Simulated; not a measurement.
# Ta_Li in LiTaF6 (R-3), charge +2

One charge state (+2) of a antisite in LiTaF6 (R-3), run in a cell of 64 host atoms with 1 Li taken out and 1 Ta put in.

Main program and level: unnamed code; plane-wave PAW DFT, PBEsol; relaxation and single points of a defect supercell at fixed charge in a uniform background.

## Step 1: Set-up

The cell holds 64 atoms: 7 Li, 9 Ta and 48 F. Its edges and angles: a = 11.134 Å, b = 11.134 Å, c = 11.134 Å, α = 60.0°, β = 60.0°, γ = 60.0°. It derives from LiTaF6 (space group R-3). Nearest the centre at fractional (0.250, 0.750, 0.750): Ta25 at 0.00 Å, F29 at 2.03 Å, F30 at 2.03 Å, F27 at 2.03 Å, F31 at 2.03 Å, F32 at 2.03 Å, F28 at 2.03 Å, Ta2 at 3.94 Å. The cell carries charge +2.

Coordinates:

```xyz
64
Lattice="5.5634 3.2120 9.0934 -5.5634 3.2120 9.0934 0.0000 -6.4240 9.0934" Properties=species:S:1:pos:R:3 pbc="T T T"
Li    0.0000    0.0000    6.8200
Ta    0.0000    0.0000    0.0000
F     1.4170   -0.8578    7.9924
F    -1.4514   -0.7983    7.9924
F     0.0343    1.6561    7.9924
F    -1.4170    0.8578    5.6477
F     1.4514    0.7983    5.6477
F    -0.0343   -1.6561    5.6477
Li    0.0000   -3.2120   11.3667
Ta    0.0000   -3.2120    4.5467
F     1.4170   -4.0698   12.5391
F    -1.4514   -4.0103   12.5391
F     0.0343   -1.5559   12.5391
F    -1.4170   -2.3542   10.1944
F     1.4514   -2.4137   10.1944
F    -0.0343   -4.8681   10.1944
Li   -2.7817    1.6060   11.3667
Ta   -2.7817    1.6060    4.5467
F    -1.3646    0.7482   12.5391
F    -4.2331    0.8077   12.5391
F    -2.7474    3.2621   12.5391
F    -4.1987    2.4638   10.1944
F    -1.3303    2.4043   10.1944
F    -2.8160   -0.0501   10.1944
Ta   -2.7817   -1.6060   15.9134
Ta   -2.7817   -1.6060    9.0934
F    -1.3646   -2.4638   17.0858
F    -4.2331   -2.4043   17.0858
F    -2.7474    0.0501   17.0858
F    -4.1987   -0.7482   14.7411
F    -1.3303   -0.8077   14.7411
F    -2.8160   -3.2621   14.7411
Li    2.7817    1.6060   11.3667
Ta    2.7817    1.6060    4.5467
F     4.1987    0.7482   12.5391
F     1.3303    0.8077   12.5391
F     2.8160    3.2621   12.5391
F     1.3646    2.4638   10.1944
F     4.2331    2.4043   10.1944
F     2.7474   -0.0501   10.1944
Li    2.7817   -1.6060   15.9134
Ta    2.7817   -1.6060    9.0934
F     4.1987   -2.4638   17.0858
F     1.3303   -2.4043   17.0858
F     2.8160    0.0501   17.0858
F     1.3646   -0.7482   14.7411
F     4.2331   -0.8077   14.7411
F     2.7474   -3.2621   14.7411
Li    0.0000    3.2120   15.9134
Ta    0.0000    3.2120    9.0934
F     1.4170    2.3542   17.0858
F    -1.4514    2.4137   17.0858
F     0.0343    4.8681   17.0858
F    -1.4170    4.0698   14.7411
F     1.4514    4.0103   14.7411
F    -0.0343    1.5559   14.7411
Li    0.0000    0.0000   20.4601
Ta    0.0000    0.0000   13.6401
F     1.4170   -0.8578   21.6325
F    -1.4514   -0.7983   21.6325
F     0.0343    1.6561   21.6325
F    -1.4170    0.8578   19.2878
F     1.4514    0.7983   19.2878
F    -0.0343   -1.6561   19.2878
```

Screening for the image-charge correction: ε∞ = 2.05, ε0 = 6.02, from a response run on this crystal (DFPT, PBEsol) at that run's own cell.

The cell's shortest repeat is 11.1 Å.

## Step 2: Relaxation, PBEsol

Random displacements of about 0.05 Å break the site symmetry at the start, so that the relaxation can reach a distorted minimum if there is one. Forces are taken at one point at (¼, ¼, ¼). The cell holds 2 electrons fewer than the neutral one, with a uniform background that keeps it neutral on the whole.

A first try with fixed occupations did not converge (60 cycles in all, 44 s). This run has a Fermi–Dirac width of 0.01 eV.

qp2.relax_smeared/input.yaml

```yaml
crystal:
  lattice:
    - [2.78168827, 1.60600849, 4.54669974]
    - [-2.78168827, 1.60600849, 4.54669974]
    - [0.0, -3.21201693, 4.54669976]
  atoms:
    - { symbol: Li, position: [0.5, 0.5, 0.5] }
    - { symbol: Ta, position: [0.0, 0.0, 0.0] }
    - { symbol: F, position: [0.75164152, 0.24222291, 0.76398235] }
    - { symbol: F, position: [0.24222291, 0.76398235, 0.75164152] }
    - { symbol: F, position: [0.76398235, 0.75164152, 0.24222291] }
    - { symbol: F, position: [0.24835848, 0.75777709, 0.23601765] }
    - { symbol: F, position: [0.75777709, 0.23601765, 0.24835848] }
    - { symbol: F, position: [0.23601765, 0.24835848, 0.75777709] }
  supercell: [2, 2, 2]
  defects: [{ substitution: { at: 24, symbol: Ta } }]
total_charge: 2
basis:
  ecutwfc: 420
  xc_grid: 2
hamiltonian:
  xc: pbesol
kpoints:
  mp_grid: { grid: [1, 1, 1], shift: [0.25, 0.25, 0.25] }
scf:
  occupations: { method: fermi_dirac, width: 0.01 }
  max_iter: 60
output:
  forces: true
  charged_corrections: { epsilon: 2.05, static_epsilon: 6.02 }
relax:
  f_tol: 0.02
  max_steps: 80
  random_displacement: { amplitude: 0.05, seed: 2261 }
checkpoint:
  write: "../qp2.relax_smeared.run"
  compress: false
  write_wavefunctions: true
  write_every: 100000
```

Command:

```bash
$ dft run input.yaml --threads 4 --pin off --max-ram 7536MiB --backend cpu --events-out ev --progress --plain --runs-dir out
```

Numbers of over 12 decimals in the logs are rounded to 6 here.

What it wrote:

```text
[... repeated set-up lines and file paths are left out, and long positions are rounded to six places ...]
Engine: dft, aarch64-unknown-linux-gnu
Pseudopotentials: kind: paw
Pseudopotential: Li, paw, valence charge 3, recommended cutoff 420 eV (normal), Li.paw
Pseudopotential: Ta, paw, valence charge 13, recommended cutoff 420 eV (normal), Ta.paw
Pseudopotential: F, paw, valence charge 7, recommended cutoff 420 eV (normal), F.paw
Functional definition: PBEsol
  exchange = pbesol_x
  correlation = pbesol_c
Crystal: 64 atoms, lattice volume = 974.976 Å³
Basis set: ecut = 420 eV, 19063 PW (Γ), exchange–correlation on 150×150×150 points (8 copies of the dense FFT grid, shifted against one another)
Bands: 300, of which v1, the nominal top of the filled ones, is band 236 counted from 1 (235 counted from 0)
Symmetry: 1 space group operations
k-points: 1
Non-local potential: Li, projectors of the file, l = 0: 3, l = 1: 2, l = 2: 1
Non-local potential: Ta, projectors of the file, l = 0: 3, l = 1: 2, l = 2: 2, l = 3: 1
Non-local potential: F, projectors of the file, l = 0: 2, l = 1: 2, l = 2: 1
PAW form: soft (Blöchl's): semilocal exchange-correlation on the pseudo side does not see the compensation charge
PAW frozen core: Ta, regenerated for the run's functional, and the local potential with it (the file was generated under x = pbe(κ = 0.804, μ = 0.219515), c = pbe(β = 0.066725))
PAW frozen core: F, regenerated for the run's functional, and the local potential with it (the file was generated under x = pbe(κ = 0.804, μ = 0.219515), c = pbe(β = 0.066725))
PAW one-centre angular grid: Li, 110 points (default); XC on 64 Gauss nodes
PAW one-centre angular grid: Ta, 590 points (default); XC on 64 Gauss nodes
PAW one-centre angular grid: F, 110 points (default); XC on 64 Gauss nodes
Initial density: superposition of atomic densities (neutral atoms scaled as one to the charged cell's electrons: chi_scale 0, normalization atom), corrected by the library's trained network
Initial wavefunctions: pseudopotential atomic-orbital guess
Functional: x = pbesol(κ = 0.804, μ = 0.123457), c = pbesol(β = 0.046)
SCF iter   1: F=—  HF=-128174.814810 eV  |F-HF|=—  |Δ(HF+E_count)|=         —  Δρ=7.86e-3  dr2=9.79e-1  ethr=1.77e-3  ⟨swp⟩=6.0  Hψ=1021  notcnv=0  defer=42
preconditioner: auto → LDOS  [metal: Δε(μ)=0.008 eV  Ē_g=14.985 eV  σ=0.010 eV  W_gap=0.19  n_scr=258 (ndim 8)  ℏωp=23.2 eV  f_vac=0.280  D(μ)=98.48/eV (n_scr^D=1242)  β→1.0]
SCF iter   2: F=—  HF=-128175.179404 eV  |F-HF|=—  |Δ(HF+E_count)|=   3.65e-1  Δρ=2.16e-2  dr2=2.81e0  ethr=2.08e-4  ⟨swp⟩=2.0  Hψ=582  notcnv=0  defer=57  recentre
SCF iter   3: F=—  HF=-128174.674625 eV  |F-HF|=—  |Δ(HF+E_count)|=   5.05e-1  Δρ=8.45e-3  dr2=4.10e-1  ethr=2.08e-4  ⟨swp⟩=3.0  Hψ=576  notcnv=0  defer=57
SCF iter   4: F=—  HF=-128174.699555 eV  |F-HF|=—  |Δ(HF+E_count)|=   2.49e-2  Δρ=1.05e-2  dr2=5.81e-1  ethr=8.68e-5  ⟨swp⟩=2.0  Hψ=478  notcnv=0  defer=57
SCF iter   5: F=—  HF=-128174.663618 eV  |F-HF|=—  |Δ(HF+E_count)|=   3.59e-2  Δρ=6.79e-3  dr2=2.37e-1  ethr=8.68e-5  ⟨swp⟩=3.0  Hψ=350  notcnv=0  defer=54
SCF iter   6: F=—  HF=-128174.658317 eV  |F-HF|=—  |Δ(HF+E_count)|=   5.30e-3  Δρ=4.78e-3  dr2=1.22e-1  ethr=5.03e-5  ⟨swp⟩=1.0  Hψ=246  notcnv=0  defer=54
SCF iter   7: F=—  HF=-128174.665376 eV  |F-HF|=—  |Δ(HF+E_count)|=   7.06e-3  Δρ=7.95e-3  dr2=3.18e-1  ethr=2.58e-5  ⟨swp⟩=2.0  Hψ=249  notcnv=0  defer=54  recentre
SCF iter   8: F=—  HF=-128174.656439 eV  |F-HF|=—  |Δ(HF+E_count)|=   8.94e-3  Δρ=2.98e-3  dr2=4.89e-2  ethr=2.58e-5  ⟨swp⟩=2.0  Hψ=247  notcnv=0  defer=54
SCF iter   9: F=—  HF=-128174.655302 eV  |F-HF|=—  |Δ(HF+E_count)|=   1.14e-3  Δρ=1.42e-3  dr2=1.13e-2  ethr=1.04e-5  ⟨swp⟩=1.0  Hψ=246  notcnv=0  defer=54
SCF iter  10: F=—  HF=-128174.657468 eV  |F-HF|=—  |Δ(HF+E_count)|=   2.17e-3  Δρ=3.96e-3  dr2=8.18e-2  ethr=2.40e-6  ⟨swp⟩=2.0  Hψ=478  notcnv=0  defer=54  recentre
SCF iter  11: F=—  HF=-128174.655302 eV  |F-HF|=—  |Δ(HF+E_count)|=   2.17e-3  Δρ=1.43e-3  dr2=1.14e-2  ethr=2.40e-6  ⟨swp⟩=2.0  Hψ=478  notcnv=0  defer=54
SCF iter  12: F=—  HF=-128174.655005 eV  |F-HF|=—  |Δ(HF+E_count)|=   2.97e-4  Δρ=3.87e-4  dr2=8.61e-4  ethr=2.40e-6  ⟨swp⟩=1.0  Hψ=246  notcnv=0  defer=54
SCF iter  13: F=—  HF=-128174.656180 eV  |F-HF|=—  |Δ(HF+E_count)|=   1.17e-3  Δρ=1.12e-4  dr2=8.29e-5  ethr=1.82e-7  ⟨swp⟩=1.0  Hψ=300  notcnv=0  defer=54
SCF iter  14: F=—  HF=-128174.656192 eV  |F-HF|=—  |Δ(HF+E_count)|=   1.24e-5  Δρ=4.97e-5  dr2=1.58e-5  ethr=1.76e-8  ⟨swp⟩=2.0  Hψ=384  notcnv=0  defer=54
SCF iter  15: F=—  HF=-128174.656198 eV  |F-HF|=—  |Δ(HF+E_count)|=   6.27e-6  Δρ=1.01e-4  dr2=5.24e-5  ethr=2.12e-9  ⟨swp⟩=3.0  Hψ=778  notcnv=0  recentre
SCF iter  16: F=—  HF=-128174.656197 eV  |F-HF|=—  |Δ(HF+E_count)|=   1.11e-6  Δρ=7.96e-5  dr2=3.34e-5  ethr=3.36e-9  ⟨swp⟩=2.0  Hψ=478  notcnv=0  defer=54
SCF iter  17: F=-128174.656197 eV  HF=-128174.656198 eV  |F-HF|=5.91e-7  |Δ(HF+E_count)|=   2.01e-7  Δρ=1.91e-5  dr2=2.10e-6  ethr=2.12e-9  ⟨swp⟩=2.0  Hψ=782  notcnv=0
SCF 1 converged in 17 iterations: F = -128174.656197 eV  dr2 = 2.10e-6
  greatest PAW one-centre occupation: 1.000 electrons in one spin orbital (limit 2), on the Ta atom at site 33 (counted from 0), in its partial waves of l = 0
relax step   1: F+E_penalty+E_count = -128174.65619691 eV  Δ(F+E_penalty+E_count) = +0.000e0 eV  max|allowed force component| = 5.392e0 eV/Å  Δτ_max = 0.0000 Å  (17 SCF iters, dr2 threshold 1.00e-5 eV, accepted)
[... the SCF cycles and remarks between the steps are left out from here to the last step ...]
relax step   2: F+E_penalty+E_count = -128177.11218648 eV  Δ(F+E_penalty+E_count) = -2.456e0 eV  max|allowed force component| = 1.610e0 eV/Å  Δτ_max = 0.1069 Å  (29 SCF iters, dr2 threshold 1.00e-4 eV, accepted)
relax step   3: F+E_penalty+E_count = -128177.37050208 eV  Δ(F+E_penalty+E_count) = -2.583e-1 eV  max|allowed force component| = 5.277e-1 eV/Å  Δτ_max = 0.1016 Å  (21 SCF iters, dr2 threshold 1.00e-4 eV, accepted)
relax step   4: F+E_penalty+E_count = -128177.46039317 eV  Δ(F+E_penalty+E_count) = -8.989e-2 eV  max|allowed force component| = 3.316e-1 eV/Å  Δτ_max = 0.0739 Å  (32 SCF iters, dr2 threshold 2.48e-5 eV, accepted)
relax step   5: F+E_penalty+E_count = -128177.49645033 eV  Δ(F+E_penalty+E_count) = -3.606e-2 eV  max|allowed force component| = 1.949e-2 eV/Å  Δτ_max = 0.0797 Å  (27 SCF iters, dr2 threshold 1.18e-5 eV, accepted)
relax step   6: F+E_penalty+E_count = -128177.49645745 eV  Δ(F+E_penalty+E_count) = -7.122e-6 eV  max|allowed force component| = 1.986e-2 eV/Å  Δτ_max = 0.0000 Å  (16 SCF iters, accepted)
relax step   7: F+E_penalty+E_count = -128177.50436462 eV  Δ(F+E_penalty+E_count) = -7.907e-3 eV  max|allowed force component| = 1.121e-1 eV/Å  Δτ_max = 0.0663 Å  (57 SCF iters, accepted)
relax step   8: F+E_penalty+E_count = -128177.50937105 eV  Δ(F+E_penalty+E_count) = -5.006e-3 eV  max|allowed force component| = 1.222e-1 eV/Å  Δτ_max = 0.0568 Å  (20 SCF iters, dr2 threshold 1.26e-5 eV, accepted)
relax step   9: F+E_penalty+E_count = -128177.51354799 eV  Δ(F+E_penalty+E_count) = -4.177e-3 eV  max|allowed force component| = 5.432e-2 eV/Å  Δτ_max = 0.0238 Å  (18 SCF iters, dr2 threshold 1.49e-5 eV, accepted)
relax step  10: F+E_penalty+E_count = -128177.51459914 eV  Δ(F+E_penalty+E_count) = -1.051e-3 eV  max|allowed force component| = 1.367e-2 eV/Å  Δτ_max = 0.0090 Å  (41 SCF iters, dr2 threshold 5.83e-7 eV, accepted)
iter 1 solved again at ethr=7.92e-11 eV; its pass at ethr=3.10e-3 eV (dr2=3.74e-7 eV) is discarded
SCF iter   1: F=—  HF=-128177.514786 eV  |F-HF|=—  |Δ(HF+E_count)|=         —  Δρ=4.81e-6  dr2=3.79e-7  ethr=7.92e-11  ⟨swp⟩=2.0  Hψ=836  notcnv=0  defer=53
SCF iter   2: F=—  HF=-128177.514599 eV  |F-HF|=—  |Δ(HF+E_count)|=   1.87e-4  Δρ=1.00e-5  dr2=7.08e-7  ethr=7.92e-11  ⟨swp⟩=2.0  Hψ=485  notcnv=0  defer=53
SCF iter   3: F=—  HF=-128177.514600 eV  |F-HF|=—  |Δ(HF+E_count)|=   1.00e-7  Δρ=2.40e-5  dr2=3.38e-6  ethr=7.92e-11  ⟨swp⟩=2.0  Hψ=477  notcnv=0  defer=53  recentre
SCF iter   4: F=—  HF=-128177.514599 eV  |F-HF|=—  |Δ(HF+E_count)|=   1.07e-7  Δρ=3.46e-6  dr2=2.78e-7  ethr=7.92e-11  ⟨swp⟩=2.0  Hψ=477  notcnv=0  defer=53
SCF iter   5: F=—  HF=-128177.514599 eV  |F-HF|=—  |Δ(HF+E_count)|=   2.41e-8  Δρ=1.04e-5  dr2=7.21e-7  ethr=5.90e-11  ⟨swp⟩=2.0  Hψ=250  notcnv=0  defer=53  recentre
SCF iter   6: F=—  HF=-128177.514599 eV  |F-HF|=—  |Δ(HF+E_count)|=   3.12e-8  Δρ=5.42e-6  dr2=3.38e-7  ethr=5.90e-11  ⟨swp⟩=2.0  Hψ=477  notcnv=0  defer=53
SCF iter   7: F=—  HF=-128177.514599 eV  |F-HF|=—  |Δ(HF+E_count)|=   1.21e-8  Δρ=3.11e-6  dr2=1.97e-7  ethr=5.90e-11  ⟨swp⟩=1.0  Hψ=247  notcnv=0  defer=53
SCF iter   8: F=—  HF=-128177.514599 eV  |F-HF|=—  |Δ(HF+E_count)|=   8.27e-9  Δρ=4.15e-6  dr2=2.24e-7  ethr=4.18e-11  ⟨swp⟩=2.0  Hψ=468  notcnv=0  defer=53
SCF iter   9: F=—  HF=-128177.514599 eV  |F-HF|=—  |Δ(HF+E_count)|=   7.41e-9  Δρ=1.03e-5  dr2=6.47e-7  ethr=4.18e-11  ⟨swp⟩=2.0  Hψ=477  notcnv=0  defer=53  recentre
SCF iter  10: F=—  HF=-128177.514599 eV  |F-HF|=—  |Δ(HF+E_count)|=   2.32e-8  Δρ=2.13e-6  dr2=1.09e-7  ethr=4.18e-11  ⟨swp⟩=2.0  Hψ=250  notcnv=0  defer=53
SCF iter  11: F=—  HF=-128177.514599 eV  |F-HF|=—  |Δ(HF+E_count)|=   2.39e-9  Δρ=3.56e-6  dr2=1.35e-7  ethr=2.12e-11  ⟨swp⟩=3.0  Hψ=661  notcnv=0
SCF iter  12: F=-128177.514599 eV  HF=-128177.514599 eV  |F-HF|=7.90e-8  |Δ(HF+E_count)|=   1.60e-9  Δρ=2.56e-6  dr2=9.53e-8  ethr=2.12e-11  ⟨swp⟩=2.0  Hψ=685  notcnv=0
SCF 11 converged in 12 iterations: F = -128177.514599 eV  dr2 = 9.53e-8
relax step  11: F+E_penalty+E_count = -128177.51459931 eV  Δ(F+E_penalty+E_count) = -1.723e-7 eV  max|allowed force component| = 1.360e-2 eV/Å  Δτ_max = 0.0000 Å  (12 SCF iters, accepted)
NSCF: frozen V_eff on 1 k-points
the band table was solved once a step of the walk had ended and its energy, with any forces and stress, was formed, with the checks that follow a solve (1201 applications of the Hamiltonian). They found nothing against the state; [...]
SCF converged after 12 iterations
Free energy (F): -128177.514599 eV
Harris-Foulkes:  -128177.514599 eV  (|F-HF|=7.90e-8)
Internal energy: -128177.476427 eV  (E = F + TS)
E sigma→0 (E₀):  -128177.495513 eV
Entropy (-TS):   -0.038173 eV (-0.596 meV/atom)
Fermi energy:    4.831193 eV
--- Per-component energies (eV) ---
  E_band       = -6176.659269
  E_kinetic    = 13252.225951
  E_local      = -48426.806805  (includes V_loc(G=0)·N_el)
  E_nonlocal   = 3456.979743
  E_hartree    = 18271.333392
  E_xc         = -5749.628553
  E_vxc        = -6728.029446  (∫ρ·V_xc dr)
  E_paw        = -83883.373060  (= ΣΔE_a)
  E_vpaw       = -4273.795989  (= ΣTr[D̂ρ^β])
  E_aug_tail   = 0.099886  (compensation charges beyond the density's cutoff)
  E_ewald      = -25102.267045
  E_core_change = 3.960065  (= ΣΔE_core)
  E_smearing   = -0.038173  (= −TS)
  E_closure    = -0.000000  (closes the sum)
  E_deformation_potential = 20.343004  (in the stress; not in F)
  Σ components = -128177.514599   (vs F -128177.514599, Δ=0.00e0)
--- Forces (eV/Å), atoms counted from 1 ---
  atom   1  Li     0.00079100    -0.00021447    -0.00131721
  atom   2  Ta     0.00409350    -0.00262462     0.00315883
  [... 22 atoms left out ...]
  atom  25  Ta     0.00053070     0.00172744     0.00551947
  [... 1 atom left out ...]
  atom  27  F      0.00555745    -0.00922973    -0.00079529
  atom  28  F     -0.00742803    -0.00216255     0.00052201
  atom  29  F      0.00271366     0.01356367     0.00111313
  atom  30  F     -0.00543576     0.00813453    -0.00025821
  atom  31  F      0.00856753    -0.00066110    -0.00280966
  atom  32  F     -0.00279247    -0.00837393    -0.00658790
  [... 9 atoms left out ...]
  atom  42  Ta    -0.00401028    -0.01359730     0.00099504
  [... 7 atoms left out ...]
  atom  50  Ta    -0.00078528     0.00630342    -0.00230943
  [... 14 atoms left out ...]
  max |Σ_I F_I| component: 8.62e-6 eV/Å
--- Charged-cell corrections in eV (Makov–Payne, q = +2.000 e, ε = 6.020) ---
  F (periodic)     = -128177.514599  (uncorrected; the corrections below are reported, never added to it)
  E_corr1          = +1.393457  (monopole, q²α_M/2εL)
  F Makov-Payne    = -128176.121142  (F + E_corr1; no measured alignment; for a localised charge, not one spread in a band: unchecked)
  no potential alignment in this run, which stands beside a crystal: run the host's input off dft write-host-input, and read the two finished runs by dft place-levels (neither reads a slab, a wire or a sheet, whose cell leaves a vacuum)
--- Band table (eV) ---
  k-point 0: bands = ["-66.7778", "-66.7777", "-66.7732", "-66.7730", [... 292 left out ...] "11.8722", "11.8764", "11.9430", "12.7627"]
--- Relaxed structure (11 steps of the walk, 11 accepted, 0 SCFs on fresh bases) ---
  F+E_penalty+E_count = -128177.51459931 eV   max|allowed force component| = 1.360e-2 eV/Å
  atoms:
    - { symbol: Li, position: [0.250220, 0.249647, 0.250166] }
    - { symbol: Ta, position: [-0.007314, 0.004209, 0.010123] }
    [... 22 atoms left out ...]
    - { symbol: Ta, position: [0.250234, 0.749488, 0.750170] }
    [... 1 atom left out ...]
    - { symbol: F, position: [0.359926, 0.624204, 0.894393] }
    - { symbol: F, position: [0.123240, 0.894653, 0.858816] }
    - { symbol: F, position: [0.394175, 0.859454, 0.622549] }
    - { symbol: F, position: [0.140493, 0.874903, 0.605993] }
    - { symbol: F, position: [0.377347, 0.604391, 0.641483] }
    - { symbol: F, position: [0.106325, 0.639505, 0.877898] }
    [... 9 atoms left out ...]
    - { symbol: Ta, position: [0.505177, 0.009393, 0.492606] }
    [... 7 atoms left out ...]
    - { symbol: Ta, position: [0.510082, 0.491668, 0.005104] }
    [... 14 atoms left out ...]
```

Wall time 5.5 min (4 threads of Arm Neoverse V2, shared host); peak memory 1.9 GiB; 21 min of CPU time.

The steps of the relaxation:

| step | energy less that of the first step (eV) | largest force component (eV/Å) |
| --- | --- | --- |
| 1 | 0.0000 | 5.3921 |
| 2 | -2.4560 | 1.6099 |
| 3 | -2.7143 | 0.5277 |
| 4 | -2.8042 | 0.3316 |
| 5 | -2.8403 | 0.0195 |
| 6 | -2.8403 | 0.0199 |
| 7 | -2.8482 | 0.1121 |
| 8 | -2.8532 | 0.1222 |
| 9 | -2.8574 | 0.0543 |
| 10 | -2.8584 | 0.0137 |
| 11 | -2.8584 | 0.0136 |

The atoms that moved most (Å, from the sites as typed, ahead of the random displacement, the mean shift of all atoms taken out):

| atom | dx | dy | dz | length |
| --- | --- | --- | --- | --- |
| F36 | -0.092 | 0.261 | -0.032 | 0.279 |
| F39 | 0.091 | -0.261 | 0.030 | 0.278 |
| F35 | -0.190 | -0.185 | -0.007 | 0.265 |
| F38 | 0.190 | 0.185 | 0.007 | 0.265 |
| F40 | -0.250 | 0.049 | 0.041 | 0.258 |
| F37 | 0.250 | -0.050 | -0.041 | 0.258 |
| F44 | -0.141 | 0.049 | -0.112 | 0.187 |
| F47 | 0.140 | -0.049 | 0.113 | 0.187 |

The largest force component ends at 0.0136 eV/Å, within the tolerance of 0.02 eV/Å. The energy fell by 2.86 eV, counted from the randomly displaced start.

Neighbours of Ta25 at the end:

| atom | distance (Å) |
| --- | --- |
| F32 | 2.007 |
| F29 | 2.007 |
| F31 | 2.008 |
| F30 | 2.008 |
| F27 | 2.008 |
| F28 | 2.008 |
| Ta2 | 4.051 |
| Ta58 | 4.051 |
| Ta10 | 4.052 |
| Ta50 | 4.052 |
| Ta18 | 4.052 |
| Ta42 | 4.052 |

[end of part 1 of 2]

[Logs are printed without paths, hosts, clocks, repeated set-up lines and the standing remarks that a program may print on its own settings, such as how far it seeks lower states.]

[Hosts, paths, dates, database ids (printed as entryN), source tags and the programs' standing remarks are cut or masked in the printed files.]

[A defect's name tells the site on which it was built; relaxed atoms can leave that site.]

[For some hosts the program warned that the k-mesh of the response run may be too coarse for force constants and the static dielectric constant; such warnings are not shown here.]
